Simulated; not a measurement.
# Angle-resolved view of the (210) face of CsCl-type YCu (slab Y6Cu5), part 2 of 2

Aim: the bands that angle-resolved photoemission would see on the (210) face of CsCl-type YCu (slab Y6Cu5), and the vacuum level.

DFT, LDA, plane-wave PAW, default files, scalar-relativistic.

So far. Step 2 (The crystal that the slab is cut from): At this lattice the functional leaves a pressure of -5.0 GPa, which narrows the bands against the functional's own equilibrium. At the Fermi level the DOS is 1.12 states/eV a cell, and on the broadened curves Y 4d holds 69 % of the total there.

## 4. Bands by layer (continued)

From the Fermi level. Table of planar mean, electrostatic potential by z:

```
z (Å)  planar mean, electrostatic potential (eV)
    0                                       3.28
    1                                       3.28
    2                                       3.28
    3                                       3.28
    4                                       3.25
    5                                       3.06
    6                                       1.83
    7                                      -4.14
    8                                      -8.23
    9                                      -8.73
   10                                      -5.79
   11                                      -7.16
   12                                      -6.22
   13                                      -9.51
   14                                      -7.35
   15                                      -2.48
   16                                       2.40
   17                                       3.15
   18                                       3.26
   19                                       3.28
   20                                       3.28
   21                                       3.28
```

Shapes are the site's partial DOS without matrix elements, which overweights lines from ligand s bands. Table of intensity by emission energy less the core level's binding energy, zero at the Fermi level; read off at these points; values in % of the unpolarised maximum:

```
emission energy less the core level's binding energy (eV)  Y L-beta2  Cu L-alpha
                                                   -25.00      0.687      0.0468
                                                   -24.50      0.925      0.0548
                                                   -24.00       1.31      0.0705
                                                   -23.50       1.82       0.101
                                                   -23.00       2.23       0.133
                                                   -22.50       2.18       0.131
                                                   -22.00       1.74       0.101
                                                   -21.50       1.27      0.0785
                                                   -21.00      0.956      0.0700
                                                   -20.50      0.772      0.0680
                                                   -20.00      0.670      0.0688
                                                   -19.50      0.614      0.0712
                                                   -19.00      0.586      0.0745
                                                   -18.50      0.577      0.0786
                                                   -18.00      0.579      0.0833
                                                   -17.50      0.591      0.0888
                                                   -17.00      0.611      0.0950
                                                   -16.50      0.638       0.102
                                                   -16.00      0.671       0.110
                                                   -15.50      0.712       0.119
                                                   -15.00      0.759       0.129
                                                   -14.50      0.814       0.141
                                                   -14.00      0.878       0.154
                                                   -13.50      0.951       0.169
                                                   -13.00       1.04       0.187
                                                   -12.50       1.14       0.208
                                                   -12.00       1.25       0.232
                                                   -11.50       1.39       0.261
                                                   -11.00       1.56       0.296
                                                   -10.50       1.75       0.338
                                                   -10.00       1.99       0.391
                                                    -9.50       2.29       0.456
                                                    -9.00       2.66       0.540
                                                    -8.50       3.14       0.649
                                                    -8.00       3.77       0.795
                                                    -7.50       4.62       0.997
                                                    -7.00       5.83        1.29
                                                    -6.50       7.65        1.73
                                                    -6.00       10.5        2.47
                                                    -5.50       15.4        3.82
                                                    -5.00       23.8        6.75
                                                    -4.50       37.3        14.8
                                                    -4.00       53.5        39.4
                                                    -3.50       64.1        88.1
                                                    -3.28       65.4        99.6
                                                    -3.00       64.9        87.5
                                                    -2.50       63.5        39.0
                                                    -2.00       66.7        15.7
                                                    -1.50       78.7        7.79
                                                    -1.00       95.5        5.27
                                                    -0.68       99.9        4.42
                                                    -0.50       97.7        3.97
                                                     0.00       74.6        2.57
                                                     0.50       44.6        1.55
                                                     1.00       25.9        1.10
```

Recipe: projected DOS times atomic cross section and asymmetry factor (linear light, 10° from the polarisation), occupied states only, Fermi edge at 77 K, a Lorentzian width of 0.1 eV growing by 0.03 eV per eV of binding energy, and a resolution of 0.6 eV. Each atom is damped by exp[−depth/(λ cos θ)], θ = 0° from the normal, λ from the universal curve. Curves are cut 10 eV under the photon energy, above any shell that the free atom's threshold puts out of reach, or at the lower edge of the window: 11.2 eV at 21.2 eV, 25.3 eV at 40.8 eV, 25.3 eV at 400 eV, 25.3 eV at 1486.7 eV and 25.3 eV at 9251.7 eV. A star in tables and legends marks shells that hold the states left over by the projection (1.0 % of the filled ones), a stand-in for orbitals that the files don't project on. Matrix elements of the solid and inelastic losses aren't modelled, nor non-dipole terms, which matter above 3 keV.

How the area divides among the shells (%):

| shell | 21.2 eV | 40.8 eV | 400 eV | 1486.7 eV | 9251.7 eV |
| --- | --- | --- | --- | --- | --- |
| Y 5s | 0.4 | 0.4 | 0.4 | 1.1 | 4.8 |
| Y 4p | 0.0 | 56.6 | 22.8 | 66.6 | 87.0 |
| Y 4d | 73.7 | 9.4 | 4.5 | 4.1 | 0.7 |
| Cu 4s | 0.3 | 0.3 | 0.5 | 1.5 | 5.0 |
| Cu 3d | 25.3 | 33.3 | 71.7 | 26.6 | 2.4 |

Regions along c: top from 12.4 to 18.5 Å, middle from 9.4 to 12.4 Å. The top region's edge passes close to a layer, so the weights are only a guide.

The largest force component on a free atom is 0.033 eV/Å, a little over the usual target of 0.03 eV/Å. At the Fermi level the DOS is 6.66 states/eV a cell, and on the broadened curves Y 4d holds 71 % of the total there.

## 5. What came out

```yaml
work_function: 3.28 eV
cu_3d_centre_of_the_filled_part_above_minus_10_ev_from_the_plotted_curve_middle: -3.15 eV
y_4d_centre_of_the_filled_part_above_minus_10_ev_from_the_plotted_curve_middle: -2.02 eV
y_4d_centre_of_the_filled_part_above_minus_10_ev_from_the_plotted_curve_layer_1: -1.51 eV
y_4d_centre_of_the_filled_part_above_minus_10_ev_from_the_plotted_curve_layer_3: -1.68 eV
```

What this shows: The Fermi level of the (210) face of CsCl-type YCu (slab Y6Cu5) lies 3.28 eV below the vacuum. Only the strongest levels a point were stored, too few to count surface states. At 21.2 eV the valence spectrum has its highest listed peaks within 10.8 eV at 0.6 eV (Y 4d) and 3.3 eV (Cu 3d). At 1486.7 eV the valence spectrum has its highest listed peak within 13 eV at 3.2 eV (Cu 3d), and the deeper Y 4p line at 22.9 eV is higher still (without the spin–orbit splitting that a measurement shows). The shell named is the one with most of the intensity, cross sections included, not always the one with most states there. The structure comes from a computed Materials Project entry, not from a measurement. Small or evenly spaced maxima in the DOS and spectra can be ripples of the k-mesh or the slab's few quantum-well levels. The slab's own atoms span 7.3 Å, so bulk bands appear as a few quantum-well levels, and states of the two faces can mix.

Measured cost of the runs behind these results (LDA, cutoff 420 eV), all on 4 threads of Arm Neoverse V2, shared host:

| run | formula | atoms | k-mesh | dense mesh | wall time |
| --- | --- | --- | --- | --- | --- |
| SCF and DOS | YCu | 2 | 12×12×12 | 16×16×16 | 2.3 s |
| relaxation of atoms | Y6Cu5 | 11 | 10×4×1 | – | 73 s |
| SCF, states at listed k-points and DOS | Y6Cu5 | 11 | 12×6×1 | – | 56 s |

[Logs are printed without paths, hosts, clocks, repeated set-up lines and the standing remarks that a program may print on its own settings, such as how far it seeks lower states.]

[Hosts, paths, dates, database ids (printed as entryN), source tags and the programs' standing remarks are cut or masked in the printed files.]

[Maps of the electrostatic potential energy from the program leave out the sawtooth potential of an applied field or a dipole correction, so their vacuum need not be flat; work functions include it.]
